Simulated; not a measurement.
# Trilayer Al2ZnS4: surface electronic structure, part 2 of 3

Aim: the bands that angle-resolved photoemission would see on trilayer Al2ZnS4, and the vacuum level.

DFT, PBEsol, plane-wave PAW, default files, scalar-relativistic.

So far, gap on the k-mesh (eV): step 3 (relaxation) 1.47.

## 4. Layer-resolved bands, DOS and potential

The main run: bands along the zone's path, each state's share in the top and middle regions, the DOS and the planar potential.

Contents of input.yaml:

```yaml
crystal:
  lattice:
    - [3.6956880764, 0.0, 0.0]
    - [-1.8478440382, 3.2005597586, 0.0]
    - [0.0, 0.0, 48.3075563658]
  atoms:
    - { symbol: S, position: [0.0, 0.0, 0.8316098771] }
    - { symbol: Al, position: [0.6666666667, 0.3333333333, 0.8117977589] }
    - { symbol: S, position: [0.6666666667, 0.3333333333, 0.766978565] }
    - { symbol: Zn, position: [0.0, 0.0, 0.7410482252] }
    - { symbol: S, position: [0.3333333333, 0.6666666667, 0.7151171894] }
    - { symbol: Al, position: [0.3333333333, 0.6666666667, 0.6703272262] }
    - { symbol: S, position: [0.0, 0.0, 0.6507816382] }
    - { symbol: S, position: [0.3333333333, 0.6666666667, 0.5902375049] }
    - { symbol: Al, position: [0.0, 0.0, 0.5706954081] }
    - { symbol: S, position: [0.0, 0.0, 0.5259081316] }
    - { symbol: Zn, position: [0.3333333333, 0.6666666667, 0.5] }
    - { symbol: S, position: [0.6666666667, 0.3333333333, 0.4740918684] }
    - { symbol: Al, position: [0.6666666667, 0.3333333333, 0.4293045919] }
    - { symbol: S, position: [0.3333333333, 0.6666666667, 0.4097624951] }
    - { symbol: S, position: [0.6666666667, 0.3333333333, 0.3492183618] }
    - { symbol: Al, position: [0.3333333333, 0.6666666667, 0.3296727738] }
    - { symbol: S, position: [0.3333333333, 0.6666666667, 0.2848828106] }
    - { symbol: Zn, position: [0.6666666667, 0.3333333333, 0.2589517748] }
    - { symbol: S, position: [0.0, 0.0, 0.233021435] }
    - { symbol: Al, position: [0.0, 0.0, 0.1882022411] }
    - { symbol: S, position: [0.6666666667, 0.3333333333, 0.1683901229] }
kpoints:
  mp_grid: { grid: [12, 12, 1] }
scf:
  occupations: { method: fermi_dirac, width: 0.02 }
  n_extra_bands: 22
hamiltonian:
  xc: pbesol
  pseudopotentials: { kind: paw }
output:
  forces: true
  write_potential: true
  volumetric_format: []
  dos:
    projected:
      site_lists:
        layer_1: [0]
        layer_2: [1]
        layer_3: [2]
        middle: [9, 10, 11]
        other_layers: [3, 4, 5, 6, 7, 8, 12, 13, 14, 15, 16, 17, 18, 19, 20]
    de: 0.05
    e_range: [-30, 12]
    method: { smearing: { sigma: 0.12, scheme: gaussian } }
  eigenstates:
    kpoints:
      - [0.33333333, 0.33333333, 0.0]
      - [0.3125, 0.3125, 0.0]
      - [0.29166667, 0.29166667, 0.0]
      - [0.27083333, 0.27083333, 0.0]
      - [0.25, 0.25, 0.0]
      - [0.22916667, 0.22916667, 0.0]
      # [... 30 more points ...]
      - [0.375, 0.25, 0.0]
      - [0.35416667, 0.29166667, 0.0]
    e_range: [-8.0, 6.0]
    unfold:
      supercell_matrix: [[1, 0, 0], [0, 1, 0], [0, 0, 1]]
      layers:
        axis: 3
        edges: [0.085587, 0.210611, 0.457777, 0.542223, 0.789387, 0.914411]
```

Launch:

```console
$ dft run input.yaml --threads 4 --pin off --max-ram 14336MiB --backend cpu --events-out ev --progress --plain --runs-dir out
```

Numbers of over 12 decimals in the logs are rounded to 6 here.

The log of the run:

```text
[...]
Crystal: 21 atoms, lattice volume = 571.395 Å³
Basis set: ecut = 420 eV, 11189 PW (Γ), exchange–correlation on 50×50×648 points (8 copies of the dense FFT grid, shifted against one another)
Bands: 85, of which v1, the nominal top of the filled ones, is band 63 counted from 1 (62 counted from 0)
Symmetry: 12 space group operations
[...]
k-points: 19 of 144
[...]
SCF iter   1: F=—  HF=-23627.956971 eV  |F-HF|=—  |Δ(HF+E_count)|=         —  Δρ=3.54e-3  dr2=8.38e-2  ethr=1.77e-3  ⟨swp⟩=8.9  Hψ=8658  notcnv=0  defer=45
[...]
SCF iter   9: F=-23627.935844 eV  HF=-23627.935844 eV  |F-HF|=2.33e-9  |Δ(HF+E_count)|=   7.99e-8  Δρ=1.69e-6  dr2=2.06e-8  ethr=7.94e-11  ⟨swp⟩=20.4  Hψ=14687  notcnv=0
SCF 1 converged in 9 iterations: F = -23627.935844 eV  dr2 = 2.06e-8
[...]
SCF converged after 9 iterations
Free energy (F): -23627.935844 eV
[...]
Internal energy: -23627.935844 eV  (E = F + TS)
E sigma→0 (E₀):  -23627.935844 eV
Fermi energy:    3.522977 eV
[...]
--- Forces (eV/Å), atoms counted from 1 ---
  atom   1  S      0.00000000     0.00000000     0.07014063
  atom   2  Al     0.00000000    -0.00000000     0.06525971
  atom   3  S     -0.00000000    -0.00000000     0.02080164
  atom   4  Zn    -0.00000000     0.00000000     0.00310405
  atom   5  S     -0.00000000     0.00000000     0.00429943
  atom   6  Al     0.00000000     0.00000000    -0.01034649
  atom   7  S     -0.00000000    -0.00000000    -0.01449094
  atom   8  S     -0.00000000     0.00000000     0.01587012
  atom   9  Al     0.00000000    -0.00000000     0.01211777
  atom  10  S      0.00000000    -0.00000000     0.00194216
  atom  11  Zn     0.00000000     0.00000000     0.00000000
  atom  12  S     -0.00000000     0.00000000    -0.00194216
  atom  13  Al     0.00000000     0.00000000    -0.01211777
  atom  14  S      0.00000000    -0.00000000    -0.01587012
  atom  15  S      0.00000000     0.00000000     0.01449094
  atom  16  Al     0.00000000    -0.00000000     0.01034649
  atom  17  S     -0.00000000    -0.00000000    -0.00429943
  atom  18  Zn     0.00000000    -0.00000000    -0.00310405
  atom  19  S     -0.00000000     0.00000000    -0.02080164
  atom  20  Al     0.00000000     0.00000000    -0.06525971
  atom  21  S      0.00000000    -0.00000000    -0.07014063
  max |Σ_I F_I| component: 1.39e-17 eV/Å
--- Band table (eV; the first three rows and the last of 19) ---
  k-point 0: bands = [... 59 lower, 2.6284, 2.6284, 2.6284, 2.6284, 4.6009, 4.6954, 4.8021, 4.9068, ... 18 higher]
  k-point 1: bands = [... 59 lower, 2.4604, 2.7064, 2.7098, 2.7101, 5.0124, 5.0827, 5.1642, 5.2633, ... 18 higher]
  k-point 2: bands = [... 59 lower, 2.0648, 2.7601, 2.7641, 2.7655, 5.5528, 5.5846, 5.6258, 5.6579, ... 18 higher]
  k-point 18: bands = [... 59 lower, 1.3353, 1.3483, 1.3512, 1.3512, 5.8643, 5.8643, 6.1586, 6.1864, ... 18 higher]
```

Run time: 59 s. Hardware: 4 threads of Arm Neoverse V1, shared host; peak memory 2.1 GiB.

This step gave:

```
free energy                                                         : -23627.9358 eV
Fermi energy                                                        : 3.523 eV
gap on the k-mesh                                                   : 1.473 eV
zero of energy                                                      : valence-band maximum
share of occupied states in no projected shell                      : 0.0099 of the occupied states in the window
ionisation potential, upper face                                    : 5.216 eV
upper vacuum level less the lowest empty level (Kohn–Sham affinity) : 3.743 eV
ionisation potential, lower face                                    : 5.216 eV
```

A(k,E), total over k along the path and E. Zero: valence-band maximum.

Ten even steps from '0' (0.2 eV⁻¹) to '9' (17.4 eV⁻¹), each cell a mean:
```
334555422368887532222222223433
333334554433333332222211223333
334444455200000111122222223233
111000001320001343211122222211
000000000023333101332111221000
000000000001210000012333310000
000000000000000000000011000000
000000000000000000000000000000
000000000112222221111111000000
000001244446764311111111210000
011333311243124442110000012210
443211124522122344432222222344
322223453111221123333333322223
222444321357986422234433343222
233211245565346555543344444332
432235654421112433445555532344
333465333211111133232111244333
224543333221112223333444445422
765322333233333333321222223467
999899866555555556798777778899
777888877766666677788766666777
333221111222222211113444444433
```
Columns: k along the path (Å⁻¹) from 0 to 2.68; rows upwards: E (eV) from -6.94 to 4.61.

A(k,E), top over k along the path and E. Zero: valence-band maximum.

Ten even steps from '0' (0.02 eV⁻¹) to '9' (2.69 eV⁻¹), each cell a mean:
```
333455322245655422111110112333
222223554321112221111111123322
333333344200000010111111122223
000000000320001343201111122100
000000000023233101232111221000
000000000001210000002333210000
000000000000000000000000000000
000000000000000000000000000000
000000000000000000000000000000
000000000000000000000000000000
000000000000000000000000000000
110000001111111111001111000011
111001111011111011110001101111
222232101258996421112221122222
112100135564236545543333322211
111124654511111443334555531111
011254222100000123211000133110
013321112111111122111111112310
442101221000100001210000000244
111122100000000000121000000111
222221100000000000012211111222
111100000000000000001233333221
```
Columns: k along the path (Å⁻¹) from 0 to 2.68; rows upwards: E (eV) from -6.94 to 4.61.

A(k,E), middle over k along the path and E. Zero: valence-band maximum.

Values in eV⁻¹, 12 rows by 16 columns, each cell a mean:
```
0.59 0.57 0.53 0.51 0.50 0.79 1.22 1.08 0.62 0.51 0.47 0.53 0.58 0.58 0.63 0.61
0.50 0.52 0.48 0.39 0.31 0.15 0.17 0.14 0.20 0.25 0.34 0.37 0.35 0.31 0.37 0.48
0.05 0.05 0.05 0.05 0.05 0.12 0.16 0.16 0.10 0.16 0.23 0.21 0.21 0.27 0.17 0.06
0.03 0.04 0.04 0.05 0.06 0.08 0.11 0.10 0.08 0.07 0.09 0.18 0.22 0.10 0.04 0.03
0.05 0.06 0.09 0.16 0.38 0.85 1.20 1.05 0.77 0.69 0.63 0.57 0.51 0.20 0.07 0.05
0.27 0.61 1.14 1.38 1.42 2.02 2.21 2.25 1.72 0.80 0.47 0.41 0.44 0.76 0.66 0.28
1.54 1.14 0.77 1.00 1.62 0.91 0.43 0.53 1.18 1.59 1.44 1.24 1.12 0.82 1.04 1.53
0.42 0.81 1.02 0.93 0.51 0.29 0.25 0.26 0.36 0.63 0.81 0.94 1.00 1.19 0.77 0.41
1.41 1.04 0.86 0.75 0.43 0.26 0.23 0.23 0.31 0.59 0.60 0.43 0.43 0.54 1.01 1.41
0.93 1.13 1.02 0.64 0.43 0.42 0.43 0.43 0.42 0.51 0.95 1.32 1.37 1.35 1.23 0.94
3.53 3.27 2.94 2.70 2.59 2.56 2.56 2.56 2.57 2.64 2.82 2.97 3.01 3.07 3.29 3.54
1.54 1.65 1.88 2.16 2.31 2.35 2.35 2.35 2.34 2.25 1.98 1.81 1.79 1.75 1.63 1.54
```
Columns: k along the path (Å⁻¹) from 0 to 2.68; rows upwards: E (eV) from -6.94 to 4.61.

Peaks of A(k,E) at the labelled points: for each region the eleven nearest the zero at most, each over 6 % of that point's highest, and the highest may be left out; weight and spread sum the levels within three half widths or 0.3 eV, so near peaks share levels. Peaks of the spectral function, the first 40 of 93 rows:

| point | weight on | E (eV) | A (1/eV) | weight near the peak | rms spread of levels (eV) |
| --- | --- | --- | --- | --- | --- |
| K | total | -5.96 | 19.95 | 15 | 0.126 |
| K | total | -5.76 | 24.22 | 17 | 0.195 |
| K | total | -5.06 | 16.11 | 9 | 0.133 |
| K | total | -3.8 | 13.66 | 6 | 0.023 |
| K | total | -3.32 | 8.233 | 3 | 0.003 |
| K | total | -2.66 | 7.42 | 3 | 0.016 |
| K | total | -1.86 | 8.139 | 9 | 0.209 |
| K | total | -1.44 | 13.44 | 8 | 0.188 |
| K | total | 3.12 | 5.961 | 4 | 0.154 |
| K | total | 3.72 | 9.923 | 7 | 0.152 |
| K | top | -6.42 | 1.554 | 0.725 | 0.07 |
| K | top | -5.72 | 0.694 | 0.252 | 0.085 |
| K | top | -5.12 | 2.104 | 0.976 | 0.024 |
| K | top | -3.78 | 0.591 | 0.229 | 0.018 |
| K | top | -3.32 | 0.702 | 0.273 | 0 |
| K | top | -2.66 | 1.057 | 0.465 | 0.002 |
| K | top | -1.86 | 0.637 | 0.453 | 0.213 |
| K | top | -1.44 | 0.505 | 0.451 | 0.213 |
| K | top | 3.42 | 1.429 | 0.949 | 0.176 |
| K | top | 4.58 | 1.41 | 0.758 | 0.074 |
| K | middle | -6.46 | 1.615 | 0.467 | 0 |
| K | middle | -5.96 | 5.851 | 4.54 | 0.124 |
| K | middle | -5.76 | 6.798 | 4.593 | 0.134 |
| K | middle | -5.02 | 2.446 | 1.017 | 0.076 |
| K | middle | -3.82 | 3.048 | 1.355 | 0.008 |
| K | middle | -3.34 | 1.175 | 0.43 | 0.121 |
| K | middle | -1.88 | 1.522 | 0.911 | 0.211 |
| K | middle | -1.42 | 3.098 | 1.456 | 0.076 |
| K | middle | 3.12 | 0.496 | 0.217 | 0.117 |
| K | middle | 3.74 | 1.383 | 0.739 | 0.095 |
| Γ | total | -4.32 | 3.379 | 2 | 0.159 |
| Γ | total | -3.42 | 3.56 | 2 | 0.21 |
| Γ | total | -2.52 | 23.71 | 13 | 0.074 |
| Γ | total | -1.86 | 4.229 | 2 | 0.174 |
| Γ | total | -1.52 | 3.998 | 3 | 0.261 |
| Γ | total | -1.24 | 3.858 | 2 | 0.145 |
| Γ | total | -0.44 | 15.6 | 12 | 0.156 |
| Γ | total | -0.14 | 15.5 | 12 | 0.156 |
| Γ | total | 2.12 | 9.096 | 6 | 0.128 |
| Γ | total | 3.84 | 7.496 | 3 | 0.039 |

The DOS has structure finer than the step of the table below, so its rows give means over 0.5 eV, whole bins alone (the curve runs from -16.1 to 4.33 eV). Peaks (eV: height): total -11.87: 23.3, -5.77: 62.0, -4.77: 20.0, -3.57: 19.2; S 3p -3.57: 14.6, -2.77: 14.5, -2.17: 13.6, -1.27: 12.4; Zn 3d -5.77: 54.0; S 3s -12.97: 14.1, -11.87: 18.8; Al 3p -12.97: 3.44, -3.57: 2.76, 2.53: 2.92, 3.13: 3.91.

* holds the states left over by the projection beside any projected weight of its own. DOS against E, zero at the valence-band maximum; means over each step; 7 of 8 lines; values in states/eV/cell:

| E (eV) | total | S 3p | Zn 3d | S 3s | Al 3p | Al 3s | Zn 4s |
| --- | --- | --- | --- | --- | --- | --- | --- |
| -15.0 | 0 | 0 | 0 | 0 | 0 | 0 | 0 |
| -14.5 | 0.202 | 0.00219 | 0 | 0.128 | 0.0184 | 0.0496 | 0.00339 |
| -14.0 | 3.81 | 0.0675 | 4.0e-4 | 2.47 | 0.450 | 0.766 | 0.0542 |
| -13.5 | 7.94 | 0.129 | 0.00206 | 5.46 | 1.38 | 0.885 | 0.0603 |
| -13.0 | 14.4 | 0.141 | 0.00691 | 10.7 | 2.63 | 0.485 | 0.414 |
| -12.5 | 4.78 | 0.0840 | 0.0183 | 3.58 | 0.608 | 0.0819 | 0.395 |
| -12.0 | 13.7 | 0.168 | 0.296 | 11.1 | 1.43 | 0.523 | 0.148 |
| -11.5 | 3.20 | 0.0317 | 0.102 | 2.60 | 0.327 | 0.121 | 0.0126 |
| -11.0 | 0 | 0 | 0 | 0 | 0 | 0 | 0 |
| -10.5 | 0 | 0 | 0 | 0 | 0 | 0 | 0 |
| -10.0 | 0 | 0 | 0 | 0 | 0 | 0 | 0 |
| -9.5 | 0 | 0 | 0 | 0 | 0 | 0 | 0 |
| -9.0 | 0 | 0 | 0 | 0 | 0 | 0 | 0 |
| -8.5 | 0 | 0 | 0 | 0 | 0 | 0 | 0 |
| -8.0 | 0 | 0 | 0 | 0 | 0 | 0 | 0 |
| -7.5 | 4.6e-4 | 2.6e-4 | 0 | 0 | 3.6e-5 | 1.1e-4 | 7.2e-6 |
| -7.0 | 2.17 | 1.20 | 0.241 | 0.0242 | 0.156 | 0.501 | 0.0316 |
| -6.5 | 18.7 | 7.84 | 6.41 | 0.363 | 0.736 | 2.94 | 0.278 |
| -6.0 | 41.0 | 4.78 | 34.3 | 0.277 | 0.584 | 0.762 | 0.233 |
| -5.5 | 18.4 | 3.08 | 13.5 | 0.334 | 0.551 | 0.781 | 0.152 |
| -5.0 | 9.95 | 5.76 | 1.25 | 0.345 | 1.08 | 0.415 | 1.03 |
| -4.5 | 13.2 | 8.80 | 0.921 | 0.495 | 1.73 | 0.397 | 0.723 |
| -4.0 | 12.8 | 9.46 | 0.465 | 0.391 | 1.84 | 0.224 | 0.215 |
| -3.5 | 17.3 | 13.2 | 0.465 | 0.580 | 2.44 | 0.239 | 0.141 |
| -3.0 | 13.6 | 11.3 | 0.160 | 0.380 | 1.37 | 0.113 | 0.101 |
| -2.5 | 13.5 | 11.9 | 0.154 | 0.264 | 0.645 | 0.0974 | 0.164 |
| -2.0 | 12.2 | 11.0 | 0.144 | 0.201 | 0.352 | 0.0909 | 0.0781 |
| -1.5 | 10.0 | 8.58 | 0.404 | 0.290 | 0.350 | 0.115 | 0.0398 |
| -1.0 | 8.93 | 7.70 | 0.446 | 0.217 | 0.314 | 0.0549 | 0.0175 |
| -0.5 | 7.07 | 6.27 | 0.336 | 0.0753 | 0.228 | 0.0124 | 0.00486 |
| 0.0 | 5.07 | 4.57 | 0.265 | 0.0145 | 0.151 | 0.00172 | 0.00114 |
| 0.5 | 0.00589 | 0.00537 | 2.9e-4 | 0 | 1.7e-4 | 0 | 0 |
| 1.0 | 0.00188 | 9.4e-5 | 0 | 2.7e-4 | 9.6e-4 | 3.2e-5 | 2.9e-4 |
| 1.5 | 0.771 | 0.0562 | 8.4e-4 | 0.0971 | 0.373 | 0.0345 | 0.0999 |
| 2.0 | 4.02 | 0.419 | 0.00258 | 0.475 | 1.71 | 0.446 | 0.315 |
| 2.5 | 6.62 | 0.880 | 0.00388 | 0.744 | 2.52 | 1.02 | 0.394 |
| 3.0 | 10.4 | 1.94 | 0.00792 | 0.877 | 3.18 | 1.87 | 0.592 |
| 3.5 | 9.27 | 2.10 | 0.00950 | 0.496 | 2.21 | 1.69 | 0.711 |
| 4.0 | 13.9 | 3.07 | 0.0140 | 0.836 | 3.30 | 2.62 | 1.05 |

This run's widths, added to any smearing of the DOS itself: Gaussian 0.15 eV, Lorentzian 0.2 eV plus 0.08 an eV of depth. Intensity against binding energy, zero at the valence-band maximum; values in % of the maximum within 13 eV:

| binding energy (eV) | 21.2 eV | 150 eV | 1253.6 eV | 1486.7 eV | 9251.7 eV |
| --- | --- | --- | --- | --- | --- |
| -1 | 3.11 | 0.900 | 0.964 | 1.01 | 1.11 |
| 0 | 35.8 | 7.14 | 7.45 | 7.79 | 5.98 |
| 1 | 60.0 | 12.1 | 12.9 | 13.6 | 13.0 |
| 2 | 82.3 | 15.4 | 15.6 | 16.6 | 16.6 |
| 3 | 93.6 | 19.6 | 18.5 | 19.6 | 21.3 |
| 4 | 79.8 | 20.6 | 20.3 | 21.4 | 24.0 |
| 5 | 56.5 | 29.8 | 30.9 | 31.8 | 30.6 |
| 6 | 75.5 | 95.9 | 96.0 | 96.1 | 45.3 |
| 7 | 25.3 | 18.0 | 18.9 | 19.3 | 15.2 |
| 8 | 5.64 | 4.55 | 5.10 | 5.30 | 6.02 |
| 9 | 2.62 | 2.34 | 3.16 | 3.43 | 6.56 |
| 10 | 1.57 | 1.90 | 3.52 | 4.03 | 11.3 |
| 11 | - | 3.03 | 7.87 | 9.36 | 32.1 |
| 12 | - | 7.49 | 22.3 | 26.9 | 97.4 |
| 13 | - | 8.27 | 22.7 | 27.4 | 99.6 |
| 14 | - | 4.43 | 11.9 | 14.3 | 51.4 |
| 15 | - | 1.50 | 3.85 | 4.60 | 16.2 |
| 16 | - | 0.741 | 1.77 | 2.10 | 7.10 |

Maxima picked by a test of local sharpness, so broad peaks and shoulders can be missing; peaks within 0.45 eV of a curve's cut are left out. Valence peaks, by row:

| photon energy (eV) | binding energy (eV) | height (% of the maximum within 13 eV) | main shell | its share (%) |
| --- | --- | --- | --- | --- |
| 21.2 | 5.942 | 76.09 | Zn 3d | 49.77 |
| 21.2 | 4.592 | 68.77 | S 3p | 90.76 |
| 21.2 | 3.492 | 100 | S 3p | 96.68 |
| 21.2 | 2.692 | 97.9 | S 3p | 98.16 |
| 21.2 | 1.292 | 74.82 | S 3p | 97.6 |
| 21.2 | 0.2425 | 55.43 | S 3p | 97.79 |
| 150 | 12.99 | 8.284 | S 3s | 84.31 |
| 150 | 5.892 | 100 | Zn 3d | 92.67 |
| 150 | 3.592 | 23.04 | S 3p | 72.27 |
| 150 | 1.292 | 15.21 | S 3p | 75.72 |
| 150 | 0.2425 | 10.85 | S 3p | 76.3 |
| 1254 | 12.94 | 22.82 | S 3s | 92.82 |
| 1254 | 12.09 | 22.44 | S 3s | 91.97 |
| 1254 | 5.892 | 100 | Zn 3d | 91.38 |
| 1254 | 3.592 | 21.73 | S 3p | 63.61 |
| 1254 | 1.292 | 16.12 | S 3p | 70.18 |
| 1254 | 0.2425 | 11.37 | S 3p | 75.24 |
| 1487 | 12.94 | 27.48 | S 3s | 93.36 |
| 1487 | 12.09 | 27.02 | S 3s | 92.82 |
| 1487 | 5.892 | 100 | Zn 3d | 90.47 |
| 1487 | 3.592 | 22.95 | S 3p | 63.05 |
| 1487 | 1.292 | 17.04 | S 3p | 69.81 |
| 1487 | 0.2425 | 11.89 | S 3p | 75.71 |
| 9252 | 12.94 | 100 | S 3s | 95 |
| 9252 | 12.09 | 98.18 | S 3s | 95.91 |
| 9252 | 5.892 | 46.06 | Zn 3d | 60.14 |
| 9252 | 4.792 | 33.07 | Zn 4s | 32.57 |
| 9252 | 3.592 | 25.45 | S 3p | 39.82 |
| 9252 | 1.292 | 17.31 | S 3p | 49.25 |
| 9252 | 0.2425 | 9.233 | S 3p | 70.24 |

From the valence-band maximum. Planar mean, electrostatic potential against z:

z (Å), planar mean, electrostatic potential (eV) and a bar from the least value:
```
        0       5.22 ##############################
        1       5.22 ##############################
        2       5.22 ##############################
        3       5.22 ##############################
        4       5.22 ##############################
        5       5.21 ##############################
        6       5.16 ##############################
        7       3.98 ###########################
        8      -6.38 #####
        9      -5.03 ########
       10       1.41 ######################
       11      -3.07 ############
       12      -4.41 #########
       13      -4.40 #########
       14      -3.19 ############
       15       1.49 ######################
       16      -5.03 ########
       17      -6.54 #####
       18       3.82 ###########################
       19       1.49 ######################
       20      -8.74 
       21      -3.45 ###########
       22       2.38 ########################
       23      -4.14 ##########
       24      -5.31 #######
       25      -4.38 #########
       26      -0.02 ###################
       27      -1.72 ###############
       28      -8.34 #
       29      -2.81 #############
       30       4.37 ############################
       31      -3.52 ###########
       32      -7.87 ##
       33      -1.28 ################
       34      -0.57 ##################
       35      -4.40 #########
       36      -5.15 ########
       37      -4.06 ##########
       38       2.52 ########################
       39      -3.58 ###########
       40      -8.42 #
       41       1.98 #######################
       42       5.07 ##############################
       43       5.21 ##############################
       44       5.22 ##############################
       45       5.22 ##############################
       46       5.22 ##############################
       47       5.22 ##############################
       48       5.22 ##############################
```

[end of part 2 of 3]

[Logs are printed without paths, hosts, clocks, repeated set-up lines and the standing remarks that a program may print on its own settings, such as how far it seeks lower states.]

[Hosts, paths, dates, database ids (printed as entryN), source tags and the programs' standing remarks are cut or masked in the printed files.]

[Maps of the electrostatic potential energy from the program leave out the sawtooth potential of an applied field or a dipole correction, so their vacuum need not be flat; work functions include it.]
